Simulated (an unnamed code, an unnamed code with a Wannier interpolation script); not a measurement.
Planning a run of the unnamed code on P2Ru (Pnnm). The input:

```yaml
crystal:
  lattice:
    - [5.1169, 0.0, 0.0]
    - [0.0, 5.8915, 0.0]
    - [0.0, 0.0, 2.8709]
  atoms:
    - { symbol: P, position: [0.1617, 0.3727, 0.0] }
    - { symbol: P, position: [0.8383, 0.6273, 0.0] }
    - { symbol: P, position: [0.6617, 0.1273, 0.5] }
    - { symbol: P, position: [0.3383, 0.8727, 0.5] }
    - { symbol: Ru, position: [0.0, 0.0, 0.0] }
    - { symbol: Ru, position: [0.5, 0.5, 0.5] }
kpoints:
  mp_grid: { grid: [2, 2, 3] }
hamiltonian:
  xc: lda
scf:
  occupations: { method: fixed }
gw:
  n_empty_bands: 361
  ecut_chi: 150.0
  qp_bands: [v14, c6]
  screening: { model: contour_deformation }
```

```sh
dft run input.yaml --threads 12 --pin off --max-ram 22118MiB --backend cpu --events-out ev --progress --plain --runs-dir out
```

**Question.** How long will it take on 12 threads of Arm Neoverse N1, shared host, and how much memory?

It took 56 s; on shared hardware allow 28 s to 1.9 min. Peak host memory was 2.0 GiB. The sizes that set the cost: 1671 plane waves a state, 8 irreducible k points, 387 bands summed, 369 plane waves in the screening and 7 SCF cycles.

The screening grows as filled bands × empty bands × pairs of k points, times the square of the screening basis for the matrix.

[Paths, hosts, dates, memory and timing lines, banners, echoed tables and standing remarks are left out of the program output.]

[Logs are printed without paths, hosts, clocks, repeated set-up lines and the standing remarks that a program may print on its own settings, such as how far it seeks lower states.]

[Runs of the session that timed out or met a known fault of the program may be left out.]

[Hosts, paths, dates, database ids (printed as entryN), source tags and the programs' standing remarks are cut or masked in the printed files.]
